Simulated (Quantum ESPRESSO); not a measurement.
# CaIrO3: which magnetic order is lowest

Does CaIrO3 prefer parallel or opposed moments, or none?

Method: PBE with U = 2 eV on Ir d (ortho-atomic projectors); plane waves with GBRV 1.5 PBE potentials, no spin-orbit coupling, in Quantum ESPRESSO 7.5.

## Step 1: The starting structure

It takes space group Cmcm (No. 63, orthorhombic). The conventional cell has a = 3.147 Å, b = 9.869 Å, c = 7.302 Å, α = 90.00°, β = 90.00°, γ = 90.00°. Nearest to Ca lie 8 O at 2.33 to 2.51 Å. Nearest to Ir lie 6 O at 1.97 to 2.05 Å. O has 2 Ir at 1.97 Å and 2 Ca at 2.33 Å nearest. Nearest to O lie 2 Ir at 2.05 Å and 3 Ca at 2.46 to 2.51 Å. Farther neighbours and most contacts between anions are not listed.

Coordinates:

```cif
data_structure
_symmetry_space_group_name_H-M 'Cmcm'
_symmetry_Int_Tables_number 63
_cell_length_a 3.1466
_cell_length_b 9.8690
_cell_length_c 7.3019
_cell_angle_alpha 90.000
_cell_angle_beta 90.000
_cell_angle_gamma 90.000
_cell_volume 226.75
loop_
_atom_site_label
_atom_site_type_symbol
_atom_site_symmetry_multiplicity
_atom_site_Wyckoff_symbol
_atom_site_fract_x
_atom_site_fract_y
_atom_site_fract_z
_atom_site_occupancy
Ca1 Ca 4 c 0.50000 0.25020 0.75000 1
Ir1 Ir 4 a 0.00000 0.00000 0.50000 1
O1 O 4 c 0.00000 0.07560 0.75000 1
O2 O 8 f 0.00000 0.37240 0.94950 1
```

The cell comes from the Crystallography Open Database.

## Step 2: Run 1 (ferro ++)

The signs are those of the starting moments on the seeded atoms, the atoms that are given a moment.

The input, pw.in:

```
&CONTROL
  calculation = 'scf'
  prefix = 'pwscf'
  outdir = './tmp'
  pseudo_dir = './pseudo'
  disk_io = 'nowf'
/
&SYSTEM
  ibrav = 0
  celldm(1) = 8
  nat = 10
  ntyp = 3
  ecutwfc = 40
  ecutrho = 280
  nbnd = 58
  occupations = 'smearing'
  smearing = 'fd'
  degauss = 0.00367493
  nspin = 2
  starting_magnetization(1) = 0
  starting_magnetization(2) = 0.0667
  starting_magnetization(3) = 0
/
&ELECTRONS
  conv_thr = 2d-08
  electron_maxstep = 150
  mixing_beta = 0.3
/
ATOMIC_SPECIES
Ca     40.0780 ca_pbe_v1.uspp.F.UPF
Ir    192.2170 ir_pbe_v1.2.uspp.F.UPF
O      15.9990 o_pbe_v1.2.uspp.F.UPF
CELL_PARAMETERS alat
   0.3716382639842   -1.1656066952457    0.0000000000000
   0.3716382639842    1.1656066952457    0.0000000000000
   0.0000000000000    0.0000000000000    1.7248238986756
ATOMIC_POSITIONS crystal
Ca      0.2498000000    0.7502000000    0.2500000000
Ca      0.7502000000    0.2498000000    0.7500000000
Ir      0.0000000000    0.0000000000    0.0000000000
Ir      0.0000000000    0.0000000000    0.5000000000
O       0.9244000000    0.0756000000    0.2500000000
O       0.0756000000    0.9244000000    0.7500000000
O       0.6276000000    0.3724000000    0.4495000000
O       0.3724000000    0.6276000000    0.9495000000
O       0.3724000000    0.6276000000    0.5505000000
O       0.6276000000    0.3724000000    0.0505000000
K_POINTS automatic
8 8 4 0 0 0
HUBBARD {ortho-atomic}
U Ir-5d 2.0000
```

The run is started by

```console
$ OMP_NUM_THREADS=1 mpirun -n 4 pw.x -nk 4 -in pw.in > pw.out
```

Log:

```text
Program PWSCF v.7.5 starts

     Message from routine setup:
     using ibrav=0 with symmetry is DISCOURAGED, use correct ibrav instead

     K-points division:     npool     =       4
     Subspace diagonalization in iterative solution of the eigenvalue problem:

     G-vector sticks info
     --------------------
     sticks:   dense  smooth     PW     G-vecs:    dense   smooth      PW
     Sum        1231     695    243                60459    26085    5227

     Using Slab Decomposition

     bravais-lattice index     =            0
     lattice parameter (alat)  =       8.0000  a.u.
     unit-cell volume          =     765.0982 (a.u.)^3
     number of atoms/cell      =           10
     number of atomic types    =            3
     number of electrons       =        86.00
     number of Kohn-Sham states=           58
     kinetic-energy cutoff     =      40.0000  Ry
     charge density cutoff     =     280.0000  Ry
     scf convergence threshold =      2.0E-08
     mixing beta               =       0.3000
     number of iterations used =            8  plain     mixing
     Exchange-correlation= SLA  PW   PBE  PBE
                           (   1   4   3   4   0   0   0)
     Hubbard projectors: ortho-atomic
     Hubbard parameters of DFT+U (Dudarev formulation) in eV:
     U(Ir-5d) =  2.0000

     Internal variables: lda_plus_u =T, lda_plus_u_kind = 0

     Internal variables: orbital_resolved =F, hub_pot_fix =F, apply_U = F

     celldm(1)=   8.000000  celldm(2)=   0.000000  celldm(3)=   0.000000
     celldm(4)=   0.000000  celldm(5)=   0.000000  celldm(6)=   0.000000

     crystal axes: (cart. coord. in units of alat)
               a(1) = (   0.371638  -1.165607   0.000000 )
               a(2) = (   0.371638   1.165607   0.000000 )
               a(3) = (   0.000000   0.000000   1.724824 )

     reciprocal axes: (cart. coord. in units 2 pi/alat)
               b(1) = (  1.345394 -0.428961  0.000000 )
               b(2) = (  1.345394  0.428961 -0.000000 )
               b(3) = ( -0.000000  0.000000  0.579769 )

     PseudoPot. # 1 for Ca read from file:
     ca_pbe_v1.uspp.F.UPF
     Pseudo is Ultrasoft + core correction, Zval = 10.0
     Generated by new atomic code, or converted to UPF format
     Using radial grid of  845 points,  6 beta functions with:
                l(1) =   0
                l(2) =   0
                l(3) =   1
                l(4) =   1
                l(5) =   2
                l(6) =   2
     Q(r) pseudized with  8 coefficients,  rinner =    1.500   1.500   1.500
                                                       1.500   1.500

     PseudoPot. # 2 for Ir read from file:
     ir_pbe_v1.2.uspp.F.UPF
     Pseudo is Ultrasoft + core correction, Zval = 15.0
     Generated by new atomic code, or converted to UPF format
     Using radial grid of  983 points,  7 beta functions with:
                l(1) =   0
                l(2) =   0
                l(3) =   1
                l(4) =   1
                l(5) =   1
                l(6) =   2
                l(7) =   2
     Q(r) pseudized with  8 coefficients,  rinner =    1.400   1.400   1.400
                                                       1.400   1.400

     PseudoPot. # 3 for O  read from file:
     o_pbe_v1.2.uspp.F.UPF
     Pseudo is Ultrasoft + core correction, Zval =  6.0
     Generated by new atomic code, or converted to UPF format
     Using radial grid of  737 points,  5 beta functions with:
                l(1) =   0
                l(2) =   0
                l(3) =   1
                l(4) =   1
                l(5) =   2
     Q(r) pseudized with  8 coefficients,  rinner =    0.900   0.900   0.900
                                                       0.900   0.900

     atomic species   valence    mass     pseudopotential
     Ca               10.00    40.07800     Ca( 1.00)
     Ir               15.00   192.21700     Ir( 1.00)
     O                 6.00    15.99900     O ( 1.00)

     Starting magnetic structure
     atomic species   magnetization
     Ca              0.000
     Ir              0.067
     O               0.000

      8 Sym. Ops., with inversion, found ( 4 have fractional translation)

   Cartesian axes

     site n.     atom                  positions (alat units)
         1        Ca     tau(   1) = (   0.3716383   0.5832696   0.4312060  )
         2        Ca     tau(   2) = (   0.3716383  -0.5832696   1.2936179  )
         3        Ir     tau(   3) = (   0.0000000   0.0000000   0.0000000  )
         4        Ir     tau(   4) = (   0.0000000   0.0000000   0.8624119  )
         5        O      tau(   5) = (   0.3716383  -0.9893670   0.4312060  )
         6        O      tau(   6) = (   0.3716383   0.9893670   1.2936179  )
         7        O      tau(   7) = (   0.3716383  -0.2974628   0.7753083  )
         8        O      tau(   8) = (   0.3716383   0.2974628   1.6377203  )
         9        O      tau(   9) = (   0.3716383   0.2974628   0.9495156  )
        10        O      tau(  10) = (   0.3716383  -0.2974628   0.0871036  )

     number of k points=    63  Fermi-Dirac smearing, width (Ry)=  0.0037
                       cart. coord. in units 2pi/alat
        k(    1) = (   0.0000000   0.0000000   0.0000000), wk =   0.0039062
        k(    2) = (   0.0000000   0.0000000   0.1449423), wk =   0.0078125
        k(    3) = (   0.0000000   0.0000000  -0.2898847), wk =   0.0039062
        k(    4) = (   0.1681743   0.0536201   0.0000000), wk =   0.0156250
        k(    5) = (   0.1681743   0.0536201   0.1449423), wk =   0.0312500
        [... 58 further k-points ...]

     Dense  grid:    60459 G-vectors     FFT dimensions: (  54,  54,  80)

     Smooth grid:    26085 G-vectors     FFT dimensions: (  40,  40,  60)

     Check: negative core charge=   -0.000002
     Generating pointlists ...
     new r_m :   0.2274 (alat units)  1.8189 (a.u.) for type    1
     new r_m :   0.1922 (alat units)  1.5372 (a.u.) for type    2
     new r_m :   0.1922 (alat units)  1.5372 (a.u.) for type    3

     Initial potential from superposition of free atoms

     starting charge      84.9890, renormalised to      86.0000

     negative rho (up, down):  3.933E-01 3.439E-01

     STARTING HUBBARD OCCUPATIONS:

     =================== HUBBARD OCCUPATIONS ===================
     ------------------------ ATOM    3 ------------------------
     Tr[ns(  3)] (up, down, total) =   5.00000  3.50000  8.50000
     Atomic magnetic moment for atom   3 =   1.50000
     [... lines left out ...]
     ------------------------ ATOM    4 ------------------------
     Tr[ns(  4)] (up, down, total) =   5.00000  3.50000  8.50000
     Atomic magnetic moment for atom   4 =   1.50000
     [... lines left out ...]
     Number of occupied Hubbard levels =   17.0000

     Atomic wfc used for Hubbard projectors are orthogonalized

     Starting wfcs are   68 randomized atomic wfcs

     Self-consistent Calculation

     iteration #  1     ecut=    40.00 Ry     beta= 0.30
     Davidson diagonalization with overlap
     ethr =  1.00E-02,  avg # of iterations =  2.0

     =================== HUBBARD OCCUPATIONS ===================
     ------------------------ ATOM    3 ------------------------
     Tr[ns(  3)] (up, down, total) =   3.38465  2.40248  5.78713
     Atomic magnetic moment for atom   3 =   0.98216
     [... lines left out ...]
     ------------------------ ATOM    4 ------------------------
     Tr[ns(  4)] (up, down, total) =   3.38465  2.40248  5.78713
     Atomic magnetic moment for atom   4 =   0.98216
     [... lines left out ...]
     Number of occupied Hubbard levels =   11.5743

     negative rho (up, down):  3.626E-01 3.106E-01

     total energy              =    -706.11627601 Ry
     estimated scf accuracy    <       5.94405279 Ry

     total magnetization       =     2.00 Bohr mag/cell
     absolute magnetization    =     2.29 Bohr mag/cell

     iteration #  2     ecut=    40.00 Ry     beta= 0.30
     Davidson diagonalization with overlap
     ethr =  6.91E-03,  avg # of iterations =  2.0

     negative rho (up, down):  3.582E-01 3.083E-01

     total energy              =    -707.29450739 Ry
     estimated scf accuracy    <       0.29240119 Ry

     total magnetization       =     1.91 Bohr mag/cell
     absolute magnetization    =     2.07 Bohr mag/cell

     iteration #  3     ecut=    40.00 Ry     beta= 0.30
     Davidson diagonalization with overlap
     ethr =  3.40E-04,  avg # of iterations =  2.1

     negative rho (up, down):  3.486E-01 3.010E-01

     total energy              =    -707.32887990 Ry
     estimated scf accuracy    <       0.07836100 Ry

     total magnetization       =     1.84 Bohr mag/cell
     absolute magnetization    =     2.01 Bohr mag/cell

     [... further iterations left out ...]

     iteration # 12     ecut=    40.00 Ry     beta= 0.30
     Davidson diagonalization with overlap
     ethr =  1.91E-09,  avg # of iterations =  3.3

     negative rho (up, down):  3.438E-01 2.982E-01

     total energy              =    -707.34158338 Ry
     estimated scf accuracy    <       0.00000064 Ry

     total magnetization       =     1.99 Bohr mag/cell
     absolute magnetization    =     2.15 Bohr mag/cell

     iteration # 13     ecut=    40.00 Ry     beta= 0.30
     Davidson diagonalization with overlap
     ethr =  7.40E-10,  avg # of iterations =  2.0

     negative rho (up, down):  3.438E-01 2.982E-01

     total energy              =    -707.34158370 Ry
     estimated scf accuracy    <       0.00000009 Ry

     total magnetization       =     1.99 Bohr mag/cell
     absolute magnetization    =     2.15 Bohr mag/cell

     iteration # 14     ecut=    40.00 Ry     beta= 0.30
     Davidson diagonalization with overlap
     ethr =  1.02E-10,  avg # of iterations =  3.0

     negative rho (up, down):  3.438E-01 2.982E-01

     total energy              =    -707.34158379 Ry
     estimated scf accuracy    <       0.00000002 Ry

     total magnetization       =     1.99 Bohr mag/cell
     absolute magnetization    =     2.15 Bohr mag/cell

     iteration # 15     ecut=    40.00 Ry     beta= 0.30
     Davidson diagonalization with overlap
     ethr =  2.58E-11,  avg # of iterations =  2.6

     negative rho (up, down):  3.438E-01 2.982E-01

     Magnetic moment per site  (integrated on atomic sphere of radius R)
     atom   1 (R=0.227)  charge=  7.6073  magn=  0.0052
     atom   2 (R=0.227)  charge=  7.6073  magn=  0.0052
     atom   3 (R=0.192)  charge=  9.6325  magn=  0.4290
     atom   4 (R=0.192)  charge=  9.6325  magn=  0.4290
     atom   5 (R=0.192)  charge=  5.4745  magn=  0.1639
     atom   6 (R=0.192)  charge=  5.4745  magn=  0.1639
     atom   7 (R=0.192)  charge=  5.4130  magn=  0.0888
     atom   8 (R=0.192)  charge=  5.4130  magn=  0.0888
     atom   9 (R=0.192)  charge=  5.4130  magn=  0.0888
     atom  10 (R=0.192)  charge=  5.4130  magn=  0.0888

     End of self-consistent calculation

     =================== HUBBARD OCCUPATIONS ===================
     ------------------------ ATOM    3 ------------------------
     Tr[ns(  3)] (up, down, total) =   3.87009  3.30470  7.17479
     Atomic magnetic moment for atom   3 =   0.56538
     [... lines left out ...]
     ------------------------ ATOM    4 ------------------------
     Tr[ns(  4)] (up, down, total) =   3.87009  3.30470  7.17479
     Atomic magnetic moment for atom   4 =   0.56538
     [... lines left out ...]
     Number of occupied Hubbard levels =   14.3496

     Number of k-points >= 100: set verbosity='high' to print the bands.

     the Fermi energy is    12.4022 ev

!    total energy              =    -707.34158382 Ry
     estimated scf accuracy    <          3.4E-09 Ry
     smearing contrib. (-TS)   =      -0.00185268 Ry
     internal energy E=F+TS    =    -707.33973113 Ry

     The total energy is F=E-TS. E is the sum of the following terms:
     one-electron contribution =    -148.70434658 Ry
     hartree contribution      =     129.67923514 Ry
     xc contribution           =    -168.67520857 Ry
     ewald contribution        =    -519.85096461 Ry
     Hubbard energy            =       0.21155349 Ry

     total magnetization       =     1.99 Bohr mag/cell
     absolute magnetization    =     2.15 Bohr mag/cell

     convergence has been achieved in  15 iterations

=------------------------------------------------------------------------------=
   JOB DONE.
=------------------------------------------------------------------------------=
```

It took 2.9 min on 4 MPI ranks of Intel Xeon 6975P-C (Granite Rapids), shared host; peak memory 1.1 GiB.

Spin moment in the atom's sphere by atom:

| atom | spin moment in the atom's sphere (μB) |
| --- | --- |
| Ca1 | 0.005 |
| Ca2 | 0.005 |
| Ir3 | 0.429 |
| Ir4 | 0.429 |
| O5 | 0.164 |
| O6 | 0.164 |
| O7 | 0.089 |
| O8 | 0.089 |
| O9 | 0.089 |
| O10 | 0.089 |

Numbers from this step:

| Property | Result |
| --- | --- |
| smearing term TS | 0.02521 eV |
| magnetization | 1.986 μB |
| absolute magnetization | 2.147 μB |
| final state | ferromagnetic |

(Continued in part 2 of 2.)

[Logs and program files are shortened in this print: banners, set-up blocks, solver, clock and traceback lines can be left out without a mark of their own.]

[Logs are printed without paths, hosts, clocks, repeated set-up lines and the standing remarks that a program may print on its own settings, such as how far it seeks lower states.]

[Hosts, paths, dates, database ids (printed as entryN), source tags and the programs' standing remarks are cut or masked in the printed files.]

[Where a cell is said to come from a database of computed structures, the database is the Materials Project.]
